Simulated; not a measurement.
# Effective band structure of GdAu2Si2 with antiparallel moments, part 2 of 3

How much of the parent's band structure survives the magnetic order in GdAu2Si2 with antiparallel moments? Spin–orbit coupling is left out of the bands unless a step names it.

DFT, LDA+U, plane-wave PAW, default files, scalar-relativistic.

So far: Set-up; Unfolding onto the small cell.

### Step 2. Unfolding onto the small cell (continued)

The DOS has structure finer than the step of the table below, so its rows give means over 1 eV, whole bins alone (the curve runs from -25.0 to 2.12 eV). Peaks (eV: height): total -23.2: 30.3, -21.0: 29.4, -8.6: 67.3, -5.9: 21.9; Au 5d -5.9: 18.0, -5.1: 17.9; Gd 4f -8.6: 65.7; Si 3p -6.7: 2.17, -5.9: 2.16, -2.9: 2.62, -1.7: 2.84; Gd 5d -10.3: 0.681, -5.9: 0.632, -1.7: 1.73.

* holds the states left over by the projection beside any projected weight of its own, shared among the starred shells. Table of DOS by E, zero at the Fermi level; means over each step; 7 of 11 lines; values in states/eV/cell:

```csv
E (eV),total,Au 5d,Gd 4f,Si 3p,Gd 5d,Si 3s,Au 6s
-24,7.0e-4,0,0,8.5e-6,0,0,2.5e-6
-23,6.00,0.0102,0,0.0599,0.00402,0.00948,0.0154
-22,0,0,0,0,0,0,0
-21,6.00,0.0148,0,0.0808,0.00536,0.0146,0.0219
-20,0,0,0,0,0,0,0
-19,0,0,0,0,0,0,0
-18,0,0,0,0,0,0,0
-17,0,0,0,0,0,0,0
-16,0,0,0,0,0,0,0
-15,0,0,0,0,0,0,0
-14,0,0,0,0,0,0,0
-13,0,0,0,0,0,0,0
-12,0.181,0.00207,0,0.00377,3.8e-4,0.0781,0.0607
-11,1.85,0.104,0.00349,0.0986,0.0526,0.982,0.414
-10,2.66,0.340,0.0114,0.205,0.210,1.51,0.302
-9,13.5,0.814,10.6,0.497,0.198,1.02,0.337
-8,4.55,0.560,3.31,0.271,0.0524,0.184,0.151
-7,8.26,5.42,0.0350,1.66,0.206,0.118,0.596
-6,15.5,12.5,0.0205,1.79,0.447,0.144,0.391
-5,15.2,12.9,0.0180,1.20,0.333,0.201,0.313
-4,3.59,2.02,0.00334,0.899,0.138,0.161,0.138
-3,3.87,1.13,0.00544,1.47,0.504,0.287,0.168
-2,5.89,1.61,0.0111,2.32,1.15,0.189,0.281
-1,3.64,0.676,0.0160,1.32,1.04,0.181,0.117
0,2.45,0.318,0.0294,0.834,0.851,0.108,0.0772
1,4.13,0.290,0.140,0.696,1.67,0.432,0.404
```

This run's widths, added to any smearing of the DOS itself: Gaussian 0.6 eV, Lorentzian 0.05 eV plus 0.03 an eV of depth. The intensity by binding energy, zero at the Fermi level; values in % of the maximum within 13 eV:

```csv
binding energy (eV),21.2 eV,150 eV,1486.7 eV,5950 eV,8047.8 eV
-1,0.368,0.0795,0.316,0.323,0.326
0,6.01,0.491,2.68,2.63,2.62
1,15.0,1.13,7.20,7.45,7.45
2,22.5,1.82,13.0,14.3,14.4
3,15.5,1.49,10.5,11.8,11.9
4,19.6,1.59,16.3,19.2,19.3
5,93.3,5.35,78.7,93.9,93.9
6,88.7,5.67,74.5,88.4,88.4
7,38.8,4.81,34.6,39.4,39.7
8,8.24,28.6,32.6,11.1,9.98
9,9.97,48.9,52.3,14.8,12.9
10,4.87,3.67,7.23,5.65,5.83
11,2.30,1.52,3.77,3.75,4.10
12,-,0.550,1.09,0.981,1.07
13,-,0.295,0.576,0.498,0.531
14,-,0.197,0.431,0.426,0.464
15,-,0.144,0.375,0.433,0.483
16,-,0.115,0.373,0.502,0.571
17,-,0.0997,0.430,0.662,0.767
18,-,0.0990,0.598,1.02,1.20
19,-,0.128,1.11,2.05,2.42
20,-,0.341,3.98,7.68,9.13
21,-,1.58,20.2,39.3,46.8
22,-,0.475,5.86,11.4,13.5
23,-,1.39,17.9,35.0,41.6
24,-,0.445,5.57,10.8,12.9
```

Maxima picked by a test of local sharpness, so broad peaks and shoulders can be missing; peaks within 0.45 eV of a curve's cut are left out. Valence peaks, by row:

```csv
photon energy (eV),binding energy (eV),height (% of the maximum within 13 eV),main shell,its share (%)
21.2,10.3,5.65,Au 5d,51.02
21.2,8.7,11.27,Au 5d,56.48
21.2,5.35,100,Au 5d,95.23
21.2,1.75,22.95,Gd 5d,51.24
150,8.6,100,Gd 4f,99.16
1487,23.15,19.27,Gd 5p,99.35
1487,21,20.31,Gd 5p,99.12
1487,8.6,100,Gd 4f,93.18
1487,5.3,83.94,Au 5d,97.29
1487,2.25,13.43,Au 5d,77.95
5950,23.15,37.6,Gd 5p,99.66
5950,21,39.59,Gd 5p,99.54
5950,10.35,6.75,Au 5d,43.74
5950,8.6,20.83,Gd 4f,61.44
5950,5.3,100,Au 5d,98.11
5950,2.3,15.15,Au 5d,83.5
8048,23.15,44.74,Gd 5p,99.7
8048,21,47.1,Gd 5p,99.59
8048,10.4,7.1,Au 5d,40.82
8048,8.65,16.6,Gd 4f,48.93
8048,5.3,100,Au 5d,97.88
8048,2.3,15.32,Au 5d,82.41
```

The intensity has structure finer than the step of the table below, so its rows give means over 1 eV, whole bins alone (the curve runs from -25.0 to 1.43 eV). Peaks (eV: height): Au L-beta5 -5.6: 100.0; Si K-beta -6.0: 78.9, -2.0: 99.9; Si K-beta, E along x -6.0: 83.3, -2.0: 128; Si K-beta, E along y -6.0: 83.3, -2.0: 128; Si K-beta, E along z -9.0: 52.0, -5.0: 82.9, -1.4: 53.1.

Shapes are the site's partial DOS without matrix elements, which overweights lines from ligand s bands. Intensity against emission energy less the core level's binding energy, zero at the Fermi level; means over each step; values in % of the unpolarised maximum:

```csv
emission energy less the core level's binding energy (eV),Au L-beta5,Si K-beta,"Si K-beta, E along x","Si K-beta, E along y","Si K-beta, E along z","Si L2,3"
-24,2.69,0.908,1.07,1.07,0.585,0.167
-23,3.01,1.60,1.94,1.90,0.964,0.344
-22,3.38,1.26,1.48,1.51,0.802,0.223
-21,3.82,2.15,2.56,2.60,1.29,0.541
-20,4.34,1.03,1.21,1.18,0.722,0.218
-19,4.98,0.543,0.566,0.561,0.502,0.156
-18,5.79,0.484,0.467,0.466,0.518,0.179
-17,6.81,0.517,0.475,0.475,0.601,0.228
-16,8.14,0.601,0.531,0.531,0.741,0.311
-15,9.91,0.740,0.628,0.628,0.961,0.458
-14,12.3,0.967,0.782,0.783,1.34,0.760
-13,15.6,1.40,1.05,1.05,2.09,1.62
-12,20.3,2.64,1.72,1.73,4.46,8.80
-11,27.0,6.89,3.53,3.54,13.6,52.7
-10,36.4,13.0,4.70,4.71,29.5,64.7
-9,49.4,21.4,8.03,8.03,48.1,45.6
-8,66.5,28.4,22.5,22.5,40.2,14.4
-7,85.1,65.3,63.9,63.8,68.1,6.74
-6,97.8,77.1,80.1,80.1,71.1,7.84
-5,96.9,61.9,53.8,53.8,78.2,10.1
-4,83.3,50.7,49.0,48.9,54.3,9.05
-3,65.8,72.7,91.7,91.6,34.8,14.3
-2,50.4,96.7,123,123,44.2,10.3
-1,38.0,66.4,76.8,77.0,45.4,9.38
0,28.5,27.3,31.9,32.5,16.4,3.54
```

Sums over each group's atoms; left-over states aren't shared out by site. Site centres, by row:

```csv
group,element,shell,occupied states,centre of occupied part (eV),centre up to the window's top (eV)
Au1,Au,6s,3.344,-6.94,-5.092
Au1,Au,5d,38.27,-5.463,-5.359
Gd5,Gd,6s,0.9792,-5.985,-4.523
Gd5,Gd,5p,11.75,-22.08,-22.08
Gd5,Gd,5d,4.78,-3.418,-1.293
Gd5,Gd,4f,14.05,-8.544,-7.861
Si7,Si,3s,5.142,-8.361,-6.854
Si7,Si,3p,12.35,-4.472,-3.835
```

The broadened DOS, unweighted empty DOS by E, zero at the Fermi level; read off at these points:

E (eV), broadened DOS, unweighted empty DOS (states/eV/cell) and a bar:
```
    -0.93       0.00 
    -0.82       0.00 
    -0.72       0.01 
    -0.62       0.02 
    -0.53       0.05 
    -0.42       0.11 #
    -0.33       0.23 #
    -0.23       0.43 ##
    -0.12       0.71 ####
    -0.03       1.04 ######
     0.07       1.41 ########
     0.17       1.77 ##########
     0.28       2.12 ############
     0.38       2.45 ##############
     0.47       2.78 ################
     0.57       3.11 ##################
     0.68       3.42 ####################
     0.78       3.69 #####################
     0.88       3.92 #######################
     0.97       4.10 ########################
     1.07       4.25 ########################
     1.18       4.41 #########################
     1.27       4.57 ##########################
     1.38       4.76 ###########################
     1.48       4.97 #############################
     1.57       5.22 ##############################
```

The spectra weight each projected shell by its atomic cross section (Dirac–Hartree–Slater) and angular factor, for unpolarised light with the analyser at 60° from the beam. Broadening, on top of any smearing of the DOS itself: a Gaussian of 0.6 eV and a Lorentzian of 0.05 eV plus 0.03 times the binding energy (full widths), Fermi edge at 20 K. Curves are cut 10 eV under the photon energy, above any shell that the free atom's threshold puts out of reach, or at the lower edge of the window: 11.2 eV at 21.2 eV, 25 eV at 150 eV, 25 eV at 1486.7 eV, 25 eV at 5950 eV and 25 eV at 8047.8 eV. A star in tables and legends marks shells that hold the states left over by the projection (1.0 % of the filled ones), a stand-in for orbitals that the files don't project on. Dipole terms alone, which is rough above 3 keV; no background, satellites or final-state effects.

Share of each shell in the spectrum's area (%), by photon energy:

```csv
shell,21.2 eV,150 eV,1486.7 eV,5950 eV,8047.8 eV
Au 6s,0.2,0.2,0.6,1.6,2.1
Au 5d,83.1,9.9,57.1,65.6,62.7
Gd 5p,0.0,3.4,13.9,26.0,29.7
Gd 5d,13.6,0.2,2.3,1.6,1.4
Gd 4f,1.0,80.3,23.6,3.1,1.9
Si 3s,0.5,2.0,1.7,1.6,1.6
Si 3p,1.4,3.9,0.7,0.2,0.1
```

Cross sections used, in Mb an electron:

```csv
shell,21.2 eV,150 eV,1486.7 eV,5950 eV,8047.8 eV
Au 6s,0.081,0.0060,2.8e-4,2.6e-5,1.5e-5
Au 5d,3.0,0.027,0.0024,9.5e-5,3.9e-5
Gd 5p,-,0.034,0.0019,1.2e-4,6.0e-5
Gd 5d,3.8,0.0056,7.8e-4,1.8e-5,6.9e-6
Gd 4f,0.093,0.65,0.0028,1.3e-5,3.4e-6
Si 3s,0.13,0.041,5.3e-4,1.6e-5,7.1e-6
Si 3p,0.15,0.034,8.8e-5,7.5e-7,2.4e-7
```

The DOS rests on a finite mesh, so a small value at the Fermi level is uncertain. At the Fermi level the DOS is 2.40 states/eV a cell, and on the broadened curves Gd 5d holds 35 % of the total there.

### Step 3. The host crystal

System of this step: GdSi2Au2. It takes space group I4/mmm (No. 139, tetragonal). The conventional cell has a = 4.243 Å, b = 4.243 Å, c = 10.165 Å, α = 90.00°, β = 90.00°, γ = 90.00°. Nearest to Au lie 4 Si at 2.55 Å and 4 Au at 3.00 Å and 4 Gd at 3.31 Å. Nearest to Gd lie 8 Si at 3.20 Å and 8 Au at 3.31 Å. Nearest to Si lie 1 Si at 2.24 Å and 4 Au at 2.55 Å and 4 Gd at 3.20 Å. Farther neighbours are not listed.

The perfect host is the reference for the supercell.

input.yaml reads:

```yaml
crystal:
  lattice:
    - [-2.1215, 2.1215, 5.08235]
    - [2.1215, -2.1215, 5.08235]
    - [2.1215, 2.1215, -5.08235]
  atoms:
    - { symbol: Au, position: [0.25, 0.75, 0.5] }
    - { symbol: Au, position: [0.75, 0.25, 0.5] }
    - { symbol: Gd, position: [0.0, 0.0, 0.0], spin: 7.0 }
    - { symbol: Si, position: [0.61, 0.61, 0.0] }
    - { symbol: Si, position: [0.39, 0.39, 0.0] }
magnetization:
  spin_polarized: true
kpoints:
  mp_grid: { grid: [14, 14, 14] }
  band_path:
    path:
      - [0.0, 0.0, 0.0]
      - [0.0, 0.0, 0.5]
      - [0.25, 0.25, 0.25]
      - [0.0, 0.5, 0.0]
      - [0.0, 0.0, 0.0]
      - [0.5, 0.5, -0.5]
      - [0.293561, 0.706439, -0.293561]
    npoints: 11
scf:
  occupations: { method: fermi_dirac, width: 0.05 }
  n_extra_bands: 12
hamiltonian:
  xc: lda
  pseudopotentials: { kind: paw }
  hubbard: [{ species: Gd, l: f, u_eff: 6 }]
output:
  forces: true
  stress: true
  dos:
    projected: true
    de: 0.05
    e_range: [-30, 12]
    nscf_kmesh: { grid: [18, 18, 18] }
  fatbands: true
```

Command:

```sh
$ dft run input.yaml --threads 2 --pin off --max-ram 6144MiB --backend cpu --events-out ev --progress --plain --runs-dir out
```

Numbers of over 12 decimals in the logs are rounded to 6 here.

The program printed:

```text
[...]
Crystal: 5 atoms, lattice volume = 91.498 Å³
Basis set: ecut = 420 eV, 1761 PW (Γ)
Bands: 44, of which v1, the nominal top of the filled ones, is band 32 counted from 1 (31 counted from 0)
Symmetry: 16 space group operations
[...]
k-points: 244 of 2744
[...]
Starting moments: Σ|m| = 7 μB on 1 of 5 sites
[...]
SCF iter   1: F=—  HF=-36101.423957 eV  |F-HF|=—  |Δ(HF+E_count)|=         —  Δρ=1.65e-1 (↑1.65e-1 ↓1.53e-1)  dr2=2.47e2  dr2_m=1.43e-1  M=7.491 μB ∫|m|=7.787 μB  β_m=0.30  ethr=3.10e-3  ⟨swp⟩=6.3  Hψ=84650  notcnv=0  defer=47
[...]
SCF iter  12: F=-36077.120574 eV  HF=-36077.120574 eV  |F-HF|=1.10e-9  |Δ(HF+E_count)|=   1.37e-8  Δρ=9.03e-7 (↑9.03e-7 ↓7.92e-7)  dr2=2.34e-9  dr2_m=7.04e-11  M=7.101 μB ∫|m|=7.248 μB  ethr=9.41e-11  ⟨swp⟩=10.9  Hψ=98964  notcnv=0
SCF 1 converged in 12 iterations: F = -36077.120574 eV  dr2 = 2.34e-9
[...]
NSCF: frozen V_eff on 67 k-points
[...]
SCF converged after 12 iterations
Magnetization: 7.1008 μB (35.5504 up, 28.4496 down)
Absolute magnetization: 7.2480 μB (∫|ρ↑−ρ↓|, with the PAW one-centre terms)
[...]
Per-site moments (μB) at R_I (Å): [(-0.00964284, 1.053762), (-0.00964284, 1.053762), (7.085539, 1.320755), (-0.014045, 0.922447), (-0.014045, 0.922447)]
Free energy (F): -36077.120574 eV
[...]
Internal energy: -36077.109958 eV  (E = F + TS)
E sigma→0 (E₀):  -36077.115266 eV
Entropy (-TS):   -0.010616 eV (-2.123 meV/atom)
Fermi energy:    15.754674 eV
[...]
--- Forces (eV/Å), atoms counted from 1 ---
  atom   1  Au    -0.00000000     0.00000000    -0.00000000
  atom   2  Au     0.00000000     0.00000000     0.00000000
  atom   3  Gd    -0.00000000     0.00000000     0.00000000
  atom   4  Si    -0.00000000    -0.00000000     0.93285885
  atom   5  Si     0.00000000     0.00000000    -0.93285885
  max |Σ_I F_I| component: 3.33e-16 eV/Å
--- Stress (GPa, compression-positive) ---
       -5.012306      -0.000000       0.000000
       -0.000000      -5.012306      -0.000000
        0.000000      -0.000000      -2.624739
  P = ⅓ Tr σ = -4.2165 GPa (-42.165 kbar)
--- Band table (eV; the first three rows and the last of 488) ---
  k-point 0 ↑: bands = [... 28 lower, 11.3464, 11.3520, 11.4747, 12.5243, 13.5451, 13.5451, 14.3784, 16.0724, ... 8 higher]
  k-point 1 ↑: bands = [... 28 lower, 11.3405, 11.4094, 11.5725, 12.1253, 13.5362, 13.5886, 14.2178, 15.4527, ... 8 higher]
  k-point 2 ↑: bands = [... 28 lower, 11.2351, 11.2943, 11.3409, 11.8583, 13.5063, 13.6913, 13.9118, 14.7070, ... 8 higher]
  k-point 243 ↓: bands = [... 28 lower, 17.4965, 17.7630, 17.9854, 17.9854, 17.9962, 18.2201, 18.2976, 18.3346, ... 8 higher]
Occupation matrices written to <dir>
```

It took 2.6 min on 2 threads of Arm Neoverse V2, shared host; peak memory 2.6 GiB; 5.1 min of CPU time.

This step gave:

* free energy: -36077.1206 eV
* energy at zero smearing: -36077.1153 eV
* smearing term TS: 0.01062 eV
* Fermi energy: 15.75 eV
* magnetization: 7.101 μB
* absolute magnetization: 7.248 μB
* site moments: -0.009643, -0.009643, 7.086, -0.01405, -0.01405 μB
* symmetry operations: 16
* pressure: -4.216 GPa
* share of occupied states in no projected shell: 0.0105 of the occupied states in the window
* DOS at the Fermi level: 1.295 states/eV/cell

Electronic bands along the path, in eV, zero at the Fermi level; # counts the bands kept:

```csv
point,up #22,up #23,up #24,up #25,down #16,down #17,down #18,down #19
Γ,-2.20,-1.37,0.32,0.32,-0.98,0.16,0.16,1.03
0.45 of the way,-2.20,-2.03,-1.48,2.22,-1.95,-1.31,2.03,2.41
X,-2.53,-2.40,-2.37,2.13,-2.37,-2.15,1.75,2.08
0.45 of the way,-2.61,-2.40,-2.38,1.98,-2.37,-2.23,1.89,1.92
P,-2.85,-2.39,-2.39,1.60,-2.33,-2.33,1.65,2.25
0.55 of the way,-2.14,-0.98,-0.88,0.77,-0.92,-0.79,1.02,2.08
N,-1.77,0.29,0.32,1.56,0.20,0.63,1.58,2.06
0.45 of the way,-1.63,-1.41,-0.16,0.81,-1.26,0.02,1.04,2.28
Γ,-2.20,-1.37,0.32,0.32,-0.98,0.16,0.16,1.03
0.55 of the way,-2.22,-0.98,1.25,1.25,-0.69,1.17,1.17,1.75
M,-1.36,-0.79,1.31,1.94,-0.57,1.75,2.01,2.24
0.45 of the way,-1.09,0.17,0.90,0.96,0.40,0.96,1.28,1.92
S,-1.75,-1.02,0.99,1.42,-0.98,1.40,1.64,1.95
```

Of the projections kept (Au s, Au d, Gd s, Gd d, Gd f, Si s, Si p, not projected), the largest for each band there; the rest of the weight can lie on other orbitals:

```csv
point,up #22,up #23,up #24,up #25,down #16,down #17,down #18,down #19
Γ,Si p 0.50,Gd d 0.93,Si p 0.80,Si p 0.80,Gd d 0.90,Si p 0.74,Si p 0.74,Au s 0.77
X,Au d 0.68,Au d 0.66,Gd d 0.52,Au s 0.50,Au d 0.66,Gd d 0.47,Gd f 0.39,Gd f 0.52
P,Si p 0.64,Au d 0.58,Au d 0.58,Si s 0.34,Au d 0.49,Au d 0.49,Si s 0.30,Gd f 0.83
N,Gd d 0.41,Si p 0.59,Gd d 0.60,Gd d 0.87,Si p 0.56,Gd d 0.50,Si p 0.55,Gd d 0.39
Γ,Si p 0.50,Gd d 0.93,Si p 0.80,Si p 0.80,Gd d 0.90,Si p 0.74,Si p 0.74,Au s 0.77
M,Gd s 0.37,Gd d 0.53,Gd d 0.95,Si s 0.65,Gd d 0.48,Si s 0.49,Gd d 0.93,Gd f 0.84
```

This run's widths, added to any smearing of the DOS itself: Gaussian 0.45 eV, Lorentzian 0.2 eV plus 0.03 an eV of depth. Table of intensity by binding energy, zero at the Fermi level; values in % of the maximum within 13 eV:

```csv
binding energy (eV),21.2 eV,60 eV,250 eV,1486.7 eV,9251.7 eV
-1,0.814,0.646,0.120,0.594,0.648
0,6.68,3.24,0.475,3.06,3.19
1,15.4,8.26,0.924,7.41,8.13
2,22.8,15.5,1.33,13.0,15.2
3,16.7,13.3,1.14,11.0,13.2
4,22.4,22.0,1.24,17.7,22.0
5,95.4,95.8,3.38,76.6,95.8
6,89.8,89.8,3.92,72.1,89.6
7,40.1,41.6,4.74,34.9,41.2
8,9.42,21.1,27.3,32.0,11.0
9,10.4,28.6,43.5,47.5,13.0
10,5.24,6.40,4.48,8.27,6.46
11,2.57,3.23,1.76,4.20,4.59
12,-,1.12,0.747,1.48,1.45
13,-,0.651,0.426,0.845,0.806
14,-,0.470,0.286,0.627,0.694
15,-,0.375,0.210,0.531,0.704
16,-,0.327,0.166,0.509,0.813
17,-,0.317,0.144,0.562,1.07
18,-,0.359,0.141,0.746,1.64
19,-,0.538,0.177,1.31,3.20
20,-,1.49,0.416,4.10,10.7
21,-,6.64,1.74,19.1,50.6
22,-,2.17,0.584,6.15,16.2
23,-,5.89,1.54,17.0,45.1
24,-,1.89,0.506,5.38,14.2
```

Maxima picked by a test of local sharpness, so broad peaks and shoulders can be missing; peaks within 0.45 eV of a curve's cut are left out. Valence peaks, by row:

```csv
photon energy (eV),binding energy (eV),height (% of the maximum within 13 eV),main shell,its share (%)
21.2,10.3,6.043,Au 5d,54.95
21.2,8.7,11.98,Au 5d,61.05
21.2,5.65,100,Au 5d,94.91
21.2,5.2,99.87,Au 5d,95.65
21.2,1.8,23.16,Gd 5d,47.91
60,23.15,6.309,Gd 5p,97.32
60,21,6.689,Gd 5p,96.46
60,8.55,55.15,Gd 4f,84.91
60,5.65,99.78,Au 5d,97.5
60,5.2,100,Au 5d,97.93
60,2.3,16.27,Au 5d,82.33
250,8.55,100,Gd 4f,99.44
1487,23.15,18.23,Gd 5p,99.16
1487,21,19.21,Gd 5p,98.88
1487,8.55,100,Gd 4f,92.85
1487,5.65,79.92,Au 5d,96.5
1487,5.2,79.98,Au 5d,97.06
1487,2.25,13.47,Au 5d,78.38
9252,23.15,48.41,Gd 5p,99.65
9252,21,50.93,Gd 5p,99.53
9252,10.35,7.815,Au 5d,43.18
9252,8.6,16.72,Au 5d,43.79
9252,5.65,99.68,Au 5d,97.41
9252,5.2,100,Au 5d,97.73
9252,2.3,16.22,Au 5d,82.42
```

Recipe: projected DOS times atomic cross section and asymmetry factor (unpolarised light, 54.7° from the beam), occupied states only, Fermi edge at 20 K, a Lorentzian width of 0.2 eV growing by 0.03 eV per eV of binding energy, and a resolution of 0.45 eV. Curves are cut 10 eV under the photon energy, above any shell that the free atom's threshold puts out of reach, or at the lower edge of the window: 11.2 eV at 21.2 eV, 24.7 eV at 60 eV, 24.7 eV at 250 eV, 24.7 eV at 1486.7 eV and 24.7 eV at 9251.7 eV. Matrix elements of the solid and inelastic losses aren't modelled, nor non-dipole terms, which matter above 3 keV.

How the area divides among the shells (%):

```csv
shell,21.2 eV,60 eV,250 eV,1486.7 eV,9251.7 eV
Au 6s,0.2,0.1,0.2,0.6,2.3
Au 5d,83.8,76.9,5.6,57.1,61.6
Gd 5p,0.0,4.9,4.0,13.6,31.0
Gd 5d,13.2,1.4,0.6,2.3,1.3
Gd 4f,0.9,12.9,85.5,24.0,1.6
Si 3s,0.5,1.2,1.6,1.7,1.5
Si 3p,1.3,2.6,2.5,0.7,0.1
```

This run is spin-polarised, with a net moment of 7.10 μB a cell. At the Fermi level the DOS is 1.30 states/eV a cell, and on the broadened curves Si 3p holds 35 % of the total there.

[end of part 2 of 3]

[Logs are printed without paths, hosts, clocks, repeated set-up lines and the standing remarks that a program may print on its own settings, such as how far it seeks lower states.]

[Hosts, paths, dates, database ids (printed as entryN), source tags and the programs' standing remarks are cut or masked in the printed files.]

[Maps of the electrostatic potential energy from the program leave out the sawtooth potential of an applied field or a dipole correction, so their vacuum need not be flat; work functions include it.]
